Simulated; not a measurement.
# SiC (Moissanite 3C): band edges against volume

How do the gap and the masses of SiC (Moissanite 3C) follow its volume? The cell was relaxed beforehand at this level; its volume lies 0.1 % under that of the starting entry.

Calculated with an electronic-structure code; DFT r2SCAN, scalar-relativistic, plane waves, PAW; PAW set soft_1.

## Step 1: The starting structure

It takes space group F-43m (No. 216, cubic). The conventional cell has a = 4.357 Å, b = 4.357 Å, c = 4.357 Å, α = 90.00°, β = 90.00°, γ = 90.00°. Nearest to Si lie 4 C at 1.89 Å. Nearest to C lie 4 Si at 1.89 Å. Farther neighbours are not listed.

## Step 2: Tighter thresholds

The runs that follow take small differences, which need a base closer to rest than an ordinary relaxation gives.

Contents of input.yaml:

```yaml
crystal:
  lattice:
    - [0.0, 2.1783313211, 2.1783313211]
    - [2.1783313211, 0.0, 2.1783313211]
    - [2.1783313211, 2.1783313211, 0.0]
  atoms:
    - { symbol: Si, position: [0.0, 0.0, 0.0] }
    - { symbol: C, position: [0.75, 0.75, 0.75] }
kpoints:
  mp_grid: { grid: [8, 8, 8] }
hamiltonian:
  xc: r2scan
  pseudopotentials: { kind: paw, paw: { folder: soft_1 } }
scf:
  occupations: { method: fixed }
output:
  forces: true
  stress: true
  eigenvalues: true
relax:
  adjacent_minimum: "off"
  f_tol: 0.001
  max_steps: 60
  cell: { stress_tol: 0.01 }
```

The run is started by

```console
$ dft run input.yaml --threads 4 --pin off --max-ram 9216MiB --backend cpu --events-out ev --progress --plain --runs-dir out
```

Numbers of over 12 decimals in the logs are rounded to 6 here.

What it wrote:

```text
Engine: dft, x86_64-unknown-linux-gnu
Pseudopotentials: kind: paw
Pseudopotential: Si, paw, valence charge 4, recommended cutoff 500 eV (meta_gga), soft_1/Si.paw
Pseudopotential: C, paw, valence charge 4, recommended cutoff 500 eV (meta_gga), soft_1/C.paw
Functional definition: r2SCAN
  parameter k0 = 0.174
  parameter k1 = 0.065
  parameter a1 = 4.9479
[...]
--- Relaxed structure (1 steps of the walk, 1 accepted, 1 SCFs on fresh bases) ---
  F+E_penalty+E_count = -891.32933789 eV   max|allowed force component| = 3.423e-16 eV/Å   (the final SCF, on the basis selected at the relaxed cell)
  cell:  # Å, volume = 20.6729 Å³
    - [0.0, 2.1783313211, 2.1783313211]
    - [2.1783313211, 0.0, 2.1783313211]
    - [2.1783313211, 2.1783313211, 0.0]
  atoms:
    - { symbol: Si, position: [0.0, 0.0, 0.0] }
    - { symbol: C, position: [0.75, 0.75, 0.75] }
[key lines of the parts left out:]
SCF converged after 4 iterations
Free energy (F): -891.329338 eV
Fermi energy:    9.376792 eV
P = ⅓ Tr σ = -0.0030 GPa (-0.030 kbar)
```

The job ended after 1.2 s (4 threads of Intel Xeon Platinum 8375C at 2.90GHz (Ice Lake), shared host; peak memory 0.4 GiB).

Little changed from the start: no atom moved by 0.005 Å and no cell edge by 0.1 %.

This step gave:

| Item | Value |
| --- | --- |
| free energy | -891.3293 eV |
| pressure | -0.003011 GPa |
| energy per atom | -445.6647 eV |
| volume per atom | 10.34 Å³/atom |
| VBM k | 0, 0, 0 |
| CBM k | 0, -0.5, -0.5 |
| gap on the ground-state mesh | 1.711 eV |
| direct gap on the ground-state mesh | 5.051 eV |

## Step 3: Cell, V/V0 = 1

A single point: the atoms stay put, and the electrons are solved self-consistently.

The unstrained member of the series.

input.yaml, the sections that differ from step 2:

```yaml
scf:
  occupations: { method: gaussian, width: 0.02 }
# crystal, kpoints, hamiltonian, output: as in step 2
# relax: removed
```

What it wrote:

```text
[...]
Crystal: 2 atoms, lattice volume = 20.673 Å³
Basis set: ecut = 500 eV, 531 PW (Γ), exchange–correlation on 96×96×96 points (64 copies of the dense FFT grid, shifted against one another)
Bands: 8, of which v1, the nominal top of the filled ones, is band 4 counted from 1 (3 counted from 0)
Symmetry: 24 space group operations
[...]
k-points: 29 of 512 (time reversal used)
[...]
Free energy (F): -891.329338 eV
[...]
Internal energy: -891.329338 eV  (E = F + TS)
E sigma→0 (E₀):  -891.329338 eV
Fermi energy:    10.232056 eV
[...]
--- Stress (GPa, compression-positive) ---
       -0.003153       0.000000      -0.000000
        0.000000      -0.003153       0.000000
       -0.000000       0.000000      -0.003153
  P = ⅓ Tr σ = -0.0032 GPa (-0.032 kbar)
--- Band table (eV; the first three rows and the last of 29) ---
[...]
[key lines of the parts left out:]
SCF converged after 7 iterations
```

Run time: 0.65 s. Hardware: 4 threads; peak memory 0.39 GiB; 1.9 s of CPU time.

The pressure is 0.00 GPa.

The run ends at a pressure of 0.00 GPa.

## Step 4: Band edges, V/V0 = 1

The curvature is taken from levels at small steps around each extremum, in 13 directions and at two step lengths.

input.yaml, the sections that differ from step 3:

```yaml
scf:
  occupations: { method: gaussian, width: 0.01 }
  n_extra_bands: 8
output:
  eigenvalues: true
  eigenstates:
    kpoints:
      - [0.0, -0.5, -0.5]
      - [0.0, -0.497226462, -0.497226462]
      - [0.002773538, -0.5, -0.497226462]
      - [0.002773538, -0.497226462, -0.5]
      - [0.001961187, -0.498038813, -0.496077626]
      - [-0.001961187, -0.498038813, -0.5]
      - [0.001961187, -0.496077626, -0.498038813]
      - [-0.001961187, -0.5, -0.498038813]
      [... 98 more points cut here ...]
checkpoint:
  read: start.run
  write: ck
  compress: false
  write_wavefunctions: false
  write_every: 100000
# crystal, kpoints, hamiltonian: as in step 3
```

What it wrote:

```text
[...]
Crystal: 2 atoms, lattice volume = 20.673 Å³
Basis set: ecut = 500 eV, 531 PW (Γ), exchange–correlation on 96×96×96 points (64 copies of the dense FFT grid, shifted against one another)
Bands: 12, of which v1, the nominal top of the filled ones, is band 4 counted from 1 (3 counted from 0)
Symmetry: 24 space group operations
[...]
k-points: 29 of 512 (time reversal used)
[...]
Fermi energy:    10.232065 eV
[...]
--- Band table (eV; the first three rows and the last of 29) ---
  k-point 0: bands = [-6.8163, 9.3768, 9.3768, 9.3768, 16.1743, 17.2273, 17.2273, 17.2273, ... 4 higher]
  k-point 1: bands = [-6.5007, 7.8299, 9.1663, 9.1663, 16.4121, 17.5995, 17.5995, 17.8475, ... 4 higher]
  k-point 2: bands = [-5.5803, 4.9004, 8.7404, 8.7404, 15.9225, 17.8541, 17.8541, 19.5279, ... 4 higher]
  k-point 28: bands = [-1.5066, 2.1317, 4.1922, 4.5552, 15.0924, 19.4835, 19.6018, 19.8336, ... 4 higher]
[key lines of the parts left out:]
SCF converged after 2 iterations
Free energy (F): -891.329338 eV
```

Elapsed: 1.1 s, on 4 threads; peak memory 0.36 GiB.

Principal masses from central differences at 0.008 and 0.03 1/Å; none where several bands meet, where no mass tensor could be fitted or where the gap at the point is too small for a parabola. Band extrema:

| band | point | k1 | k2 | k3 | valleys in the zone | degeneracy | E - E_VBM (eV) | direct gap there (eV) | m1 (m_e) | m2 (m_e) | m3 (m_e) | DOS mass of one valley (m_e) | conductivity mass (m_e) | non-parabolicity (1/eV) |
| --- | --- | --- | --- | --- | --- | --- | --- | --- | --- | --- | --- | --- | --- | --- |
| conduction | X | 0 | -0.5 | -0.5 | 3 | 1 | 1.71 | 5.051 | 0.226 | 0.226 | 0.641 | 0.32 | 0.288 | - |
| valence | Γ | 0 | 0 | 0 | 1 | 3 | 0 | 6.798 | - | - | - | - | - | - |

The gap is 1.710 eV. Spin–orbit coupling, left out, would remix the top valence bands.

## Step 5: Cell, V/V0 = 0.98

The volume is imposed; shape and ions relax where symmetry leaves them free.

The cell differs from the one that the last finished run ended in (a 3.081 → 3.060 Å, b 3.081 → 3.060 Å, c 3.081 → 3.060 Å).

input.yaml, the sections that differ from step 4:

```yaml
crystal:
  lattice:
    - [0.0, 2.1637112073, 2.1637112073]
    - [2.1637112073, 0.0, 2.1637112073]
    - [2.1637112073, 2.1637112073, 0.0]
  atoms:
    - { symbol: Si, position: [0.0, 0.0, 0.0] }
    - { symbol: C, position: [0.75, 0.75, 0.75] }
scf:
  occupations: { method: gaussian, width: 0.02 }
output:
  forces: true
  stress: true
  eigenvalues: true
# kpoints, hamiltonian: as in step 4
# checkpoint: removed
```

What it wrote:

```text
[...]
Crystal: 2 atoms, lattice volume = 20.259 Å³
Basis set: ecut = 500 eV, 531 PW (Γ), exchange–correlation on 96×96×96 points (64 copies of the dense FFT grid, shifted against one another)
Bands: 8, of which v1, the nominal top of the filled ones, is band 4 counted from 1 (3 counted from 0)
Symmetry: 24 space group operations
[...]
k-points: 29 of 512 (time reversal used)
[...]
Free energy (F): -891.323289 eV
[...]
Internal energy: -891.323289 eV  (E = F + TS)
E sigma→0 (E₀):  -891.323289 eV
Fermi energy:    10.480564 eV
[...]
--- Stress (GPa, compression-positive) ---
        4.776228      -0.000000       0.000000
       -0.000000       4.776228       0.000000
       -0.000000       0.000000       4.776228
  P = ⅓ Tr σ = 4.7762 GPa (47.762 kbar)
--- Band table (eV; the first three rows and the last of 29) ---
[...]
[key lines of the parts left out:]
SCF converged after 7 iterations
```

It took 0.7 s on 4 threads; peak memory 0.36 GiB.

The pressure is 4.78 GPa.

The run ends at a pressure of 4.78 GPa.

## Step 6: Band edges, V/V0 = 0.98

input.yaml, the sections that differ from step 5:

```yaml
scf:
  occupations: { method: gaussian, width: 0.01 }
  n_extra_bands: 8
output:
  eigenvalues: true
  eigenstates:
    kpoints:
      - [0.0, 0.5, 0.5]
      - [0.0, 0.502754923, 0.502754923]
      - [0.002754923, 0.5, 0.502754923]
      - [0.002754923, 0.502754923, 0.5]
      - [0.001948025, 0.501948025, 0.503896049]
      - [-0.001948025, 0.501948025, 0.5]
      - [0.001948025, 0.503896049, 0.501948025]
      - [-0.001948025, 0.5, 0.501948025]
      [... 98 more points cut here ...]
checkpoint:
  read: start.run
  write: ck
  compress: false
  write_wavefunctions: false
  write_every: 100000
# crystal, kpoints, hamiltonian: as in step 5
```

What it wrote:

```text
[...]
Crystal: 2 atoms, lattice volume = 20.259 Å³
Basis set: ecut = 500 eV, 531 PW (Γ), exchange–correlation on 96×96×96 points (64 copies of the dense FFT grid, shifted against one another)
Bands: 12, of which v1, the nominal top of the filled ones, is band 4 counted from 1 (3 counted from 0)
Symmetry: 24 space group operations
[...]
k-points: 29 of 512 (time reversal used)
[...]
Fermi energy:    10.480573 eV
[...]
--- Band table (eV; the first three rows and the last of 29) ---
  k-point 0: bands = [-6.7230, 9.6322, 9.6322, 9.6322, 16.6823, 17.6347, 17.6347, 17.6347, ... 4 higher]
  k-point 1: bands = [-6.4024, 8.0796, 9.4211, 9.4211, 16.8734, 18.0105, 18.0105, 18.2987, ... 4 higher]
  k-point 2: bands = [-5.4665, 5.1198, 8.9935, 8.9935, 16.3698, 18.2455, 18.2455, 19.9768, ... 4 higher]
  k-point 28: bands = [-1.3065, 2.3594, 4.3543, 4.7336, 15.3808, 19.9140, 20.0903, 20.1902, ... 4 higher]
[key lines of the parts left out:]
SCF converged after 2 iterations
Free energy (F): -891.323289 eV
```

The job ended after 1 s (4 threads; peak memory 0.36 GiB; 3.4 s of CPU time).

Principal masses from central differences at 0.008 and 0.03 1/Å; none where several bands meet, where no mass tensor could be fitted or where the gap at the point is too small for a parabola. Band extrema:

| band | point | k1 | k2 | k3 | valleys in the zone | degeneracy | E - E_VBM (eV) | direct gap there (eV) | m1 (m_e) | m2 (m_e) | m3 (m_e) | DOS mass of one valley (m_e) | conductivity mass (m_e) | non-parabolicity (1/eV) |
| --- | --- | --- | --- | --- | --- | --- | --- | --- | --- | --- | --- | --- | --- | --- |
| conduction | X | 0 | 0.5 | 0.5 | 3 | 1 | 1.697 | 5.077 | 0.224 | 0.224 | 0.635 | 0.318 | 0.286 | - |
| valence | Γ | 0 | 0 | 0 | 1 | 3 | 0 | 7.05 | - | - | - | - | - | - |

The gap is 1.697 eV, -14 meV against the first member of the series.

## Step 7: Cell, V/V0 = 1.02

The cell differs from the one that the last finished run ended in (a 3.060 → 3.101 Å, b 3.060 → 3.101 Å, c 3.060 → 3.101 Å).

input.yaml, the sections that differ from step 6:

```yaml
crystal:
  lattice:
    - [0.0, 2.1927577768, 2.1927577768]
    - [2.1927577768, 0.0, 2.1927577768]
    - [2.1927577768, 2.1927577768, 0.0]
  atoms:
    - { symbol: Si, position: [0.0, 0.0, 0.0] }
    - { symbol: C, position: [0.75, 0.75, 0.75] }
scf:
  occupations: { method: gaussian, width: 0.02 }
output:
  forces: true
  stress: true
  eigenvalues: true
# kpoints, hamiltonian: as in step 6
# checkpoint: removed
```

What it wrote:

```text
[...]
Crystal: 2 atoms, lattice volume = 21.086 Å³
Basis set: ecut = 500 eV, 531 PW (Γ), exchange–correlation on 96×96×96 points (64 copies of the dense FFT grid, shifted against one another)
Bands: 8, of which v1, the nominal top of the filled ones, is band 4 counted from 1 (3 counted from 0)
Symmetry: 24 space group operations
[...]
k-points: 29 of 512 (time reversal used)
[...]
Free energy (F): -891.323662 eV
[...]
Internal energy: -891.323662 eV  (E = F + TS)
E sigma→0 (E₀):  -891.323662 eV
Fermi energy:    9.991767 eV
[...]
--- Stress (GPa, compression-positive) ---
       -4.337823       0.000000      -0.000000
        0.000000      -4.337823       0.000000
       -0.000000       0.000000      -4.337823
  P = ⅓ Tr σ = -4.3378 GPa (-43.378 kbar)
--- Band table (eV; the first three rows and the last of 29) ---
[...]
[key lines of the parts left out:]
SCF converged after 7 iterations
```

Wall time 0.64 s (4 threads); peak memory 0.36 GiB.

The pressure is -4.34 GPa.

The run ends at a pressure of -4.34 GPa.

## Step 8: Band edges, V/V0 = 1.02

input.yaml, the sections that differ from step 7:

```yaml
scf:
  occupations: { method: gaussian, width: 0.01 }
  n_extra_bands: 8
output:
  eigenvalues: true
  eigenstates:
    kpoints:
      - [0.0, 0.5, 0.5]
      - [0.0, 0.502791906, 0.502791906]
      - [0.002791906, 0.5, 0.502791906]
      - [0.002791906, 0.502791906, 0.5]
      - [0.001974176, 0.501974176, 0.503948351]
      - [-0.001974176, 0.501974176, 0.5]
      - [0.001974176, 0.503948351, 0.501974176]
      - [-0.001974176, 0.5, 0.501974176]
      [... 98 more points cut here ...]
checkpoint:
  read: start.run
  write: ck
  compress: false
  write_wavefunctions: false
  write_every: 100000
# crystal, kpoints, hamiltonian: as in step 7
```

What it wrote:

```text
[...]
Crystal: 2 atoms, lattice volume = 21.086 Å³
Basis set: ecut = 500 eV, 531 PW (Γ), exchange–correlation on 96×96×96 points (64 copies of the dense FFT grid, shifted against one another)
Bands: 12, of which v1, the nominal top of the filled ones, is band 4 counted from 1 (3 counted from 0)
Symmetry: 24 space group operations
[...]
k-points: 29 of 512 (time reversal used)
[...]
Fermi energy:    9.991773 eV
[...]
--- Band table (eV; the first three rows and the last of 29) ---
  k-point 0: bands = [-6.9058, 9.1300, 9.1300, 9.1300, 15.6810, 16.8345, 16.8345, 16.8345, ... 4 higher]
  k-point 1: bands = [-6.5952, 7.5883, 8.9202, 8.9202, 15.9620, 17.2031, 17.2031, 17.4147, ... 4 higher]
  k-point 2: bands = [-5.6899, 4.6883, 8.4959, 8.4959, 15.4885, 17.4756, 17.4756, 19.0935, ... 4 higher]
  k-point 28: bands = [-1.6992, 1.9119, 4.0357, 4.3832, 14.8136, 19.0660, 19.1294, 19.4894, ... 4 higher]
[key lines of the parts left out:]
SCF converged after 2 iterations
Free energy (F): -891.323662 eV
```

It took 1.2 s on 4 threads; peak memory 0.36 GiB; 3.8 s of CPU time.

Principal masses from central differences at 0.008 and 0.03 1/Å; none where several bands meet, where no mass tensor could be fitted or where the gap at the point is too small for a parabola. Band extrema:

| band | point | k1 | k2 | k3 | valleys in the zone | degeneracy | E - E_VBM (eV) | direct gap there (eV) | m1 (m_e) | m2 (m_e) | m3 (m_e) | DOS mass of one valley (m_e) | conductivity mass (m_e) | non-parabolicity (1/eV) |
| --- | --- | --- | --- | --- | --- | --- | --- | --- | --- | --- | --- | --- | --- | --- |
| conduction | X | 0 | 0.5 | 0.5 | 3 | 1 | 1.724 | 5.026 | 0.227 | 0.227 | 0.648 | 0.322 | 0.29 | - |
| valence | Γ | 0 | 0 | 0 | 1 | 3 | 0 | 6.551 | - | - | - | - | - | - |

The gap is 1.724 eV, +13 meV against the first member of the series.

## Step 9: Cell, V/V0 = 0.96

The cell differs from the one that the last finished run ended in (a 3.101 → 3.039 Å, b 3.101 → 3.039 Å, c 3.101 → 3.039 Å).

input.yaml, the sections that differ from step 8:

```yaml
crystal:
  lattice:
    - [0.0, 2.1488908024, 2.1488908024]
    - [2.1488908024, 0.0, 2.1488908024]
    - [2.1488908024, 2.1488908024, 0.0]
  atoms:
    - { symbol: Si, position: [0.0, 0.0, 0.0] }
    - { symbol: C, position: [0.75, 0.75, 0.75] }
scf:
  occupations: { method: gaussian, width: 0.02 }
output:
  forces: true
  stress: true
  eigenvalues: true
# kpoints, hamiltonian: as in step 8
# checkpoint: removed
```

What it wrote:

```text
[...]
Crystal: 2 atoms, lattice volume = 19.846 Å³
Basis set: ecut = 500 eV, 531 PW (Γ), exchange–correlation on 96×96×96 points (64 copies of the dense FFT grid, shifted against one another)
Bands: 8, of which v1, the nominal top of the filled ones, is band 4 counted from 1 (3 counted from 0)
Symmetry: 24 space group operations
[...]
k-points: 29 of 512 (time reversal used)
[...]
Free energy (F): -891.304276 eV
[...]
Internal energy: -891.304276 eV  (E = F + TS)
E sigma→0 (E₀):  -891.304276 eV
Fermi energy:    10.737774 eV
[...]
--- Stress (GPa, compression-positive) ---
       10.047290       0.000000       0.000000
        0.000000      10.047290       0.000000
       -0.000000       0.000000      10.047290
  P = ⅓ Tr σ = 10.0473 GPa (100.473 kbar)
--- Band table (eV; the first three rows and the last of 29) ---
[...]
[key lines of the parts left out:]
SCF converged after 7 iterations
```

Elapsed: 0.61 s, on 4 threads; peak memory 0.38 GiB; 1.7 s of CPU time.

The pressure is 10.05 GPa.

The run ends at a pressure of 10.05 GPa.

## Step 10: Band edges, V/V0 = 0.96

input.yaml, the sections that differ from step 9:

```yaml
scf:
  occupations: { method: gaussian, width: 0.01 }
  n_extra_bands: 8
output:
  eigenvalues: true
  eigenstates:
    kpoints:
      - [0.0, 0.5, 0.5]
      - [0.0, 0.502736053, 0.502736053]
      - [0.002736053, 0.5, 0.502736053]
      - [0.002736053, 0.502736053, 0.5]
      - [0.001934681, 0.501934681, 0.503869363]
      - [-0.001934681, 0.501934681, 0.5]
      - [0.001934681, 0.503869363, 0.501934681]
      - [-0.001934681, 0.5, 0.501934681]
      [... 98 more points cut here ...]
checkpoint:
  read: start.run
  write: ck
  compress: false
  write_wavefunctions: false
  write_every: 100000
# crystal, kpoints, hamiltonian: as in step 9
```

What it wrote:

```text
[...]
Crystal: 2 atoms, lattice volume = 19.846 Å³
Basis set: ecut = 500 eV, 531 PW (Γ), exchange–correlation on 96×96×96 points (64 copies of the dense FFT grid, shifted against one another)
Bands: 12, of which v1, the nominal top of the filled ones, is band 4 counted from 1 (3 counted from 0)
Symmetry: 24 space group operations
[...]
k-points: 29 of 512 (time reversal used)
[...]
Fermi energy:    10.737772 eV
[...]
--- Band table (eV; the first three rows and the last of 29) ---
  k-point 0: bands = [-6.6259, 9.8968, 9.8968, 9.8968, 17.2055, 18.0574, 18.0574, 18.0574, ... 4 higher]
  k-point 1: bands = [-6.3000, 8.3379, 9.6850, 9.6850, 17.3463, 18.4369, 18.4369, 18.7691, ... 4 higher]
  k-point 2: bands = [-5.3481, 5.3469, 9.2560, 9.2560, 16.8314, 18.6506, 18.6506, 20.4407, ... 4 higher]
  k-point 28: bands = [-1.0985, 2.5956, 4.5224, 4.9188, 15.6792, 20.3581, 20.5600, 20.5957, ... 4 higher]
[key lines of the parts left out:]
SCF converged after 2 iterations
Free energy (F): -891.304276 eV
```

The job ended after 1.1 s (4 threads; peak memory 0.36 GiB).

Principal masses from central differences at 0.008 and 0.03 1/Å; none where several bands meet, where no mass tensor could be fitted or where the gap at the point is too small for a parabola. Band extrema:

| band | point | k1 | k2 | k3 | valleys in the zone | degeneracy | E - E_VBM (eV) | direct gap there (eV) | m1 (m_e) | m2 (m_e) | m3 (m_e) | DOS mass of one valley (m_e) | conductivity mass (m_e) | non-parabolicity (1/eV) |
| --- | --- | --- | --- | --- | --- | --- | --- | --- | --- | --- | --- | --- | --- | --- |
| conduction | X | 0 | 0.5 | 0.5 | 3 | 1 | 1.682 | 5.103 | 0.223 | 0.223 | 0.63 | 0.315 | 0.284 | - |
| valence | Γ | 0 | 0 | 0 | 1 | 3 | 0 | 7.309 | - | - | - | - | - | - |

The gap is 1.682 eV, -28 meV against the first member of the series.

(Continued in part 2 of 3.)

[Launcher and loader lines and one remark on files are left out of these logs.]

[Logs are printed without paths, hosts, clocks, repeated set-up lines and the standing remarks that a program may print on its own settings, such as how far it seeks lower states.]

[Hosts, paths, dates, database ids (printed as entryN), source tags and the programs' standing remarks are cut or masked in the printed files.]
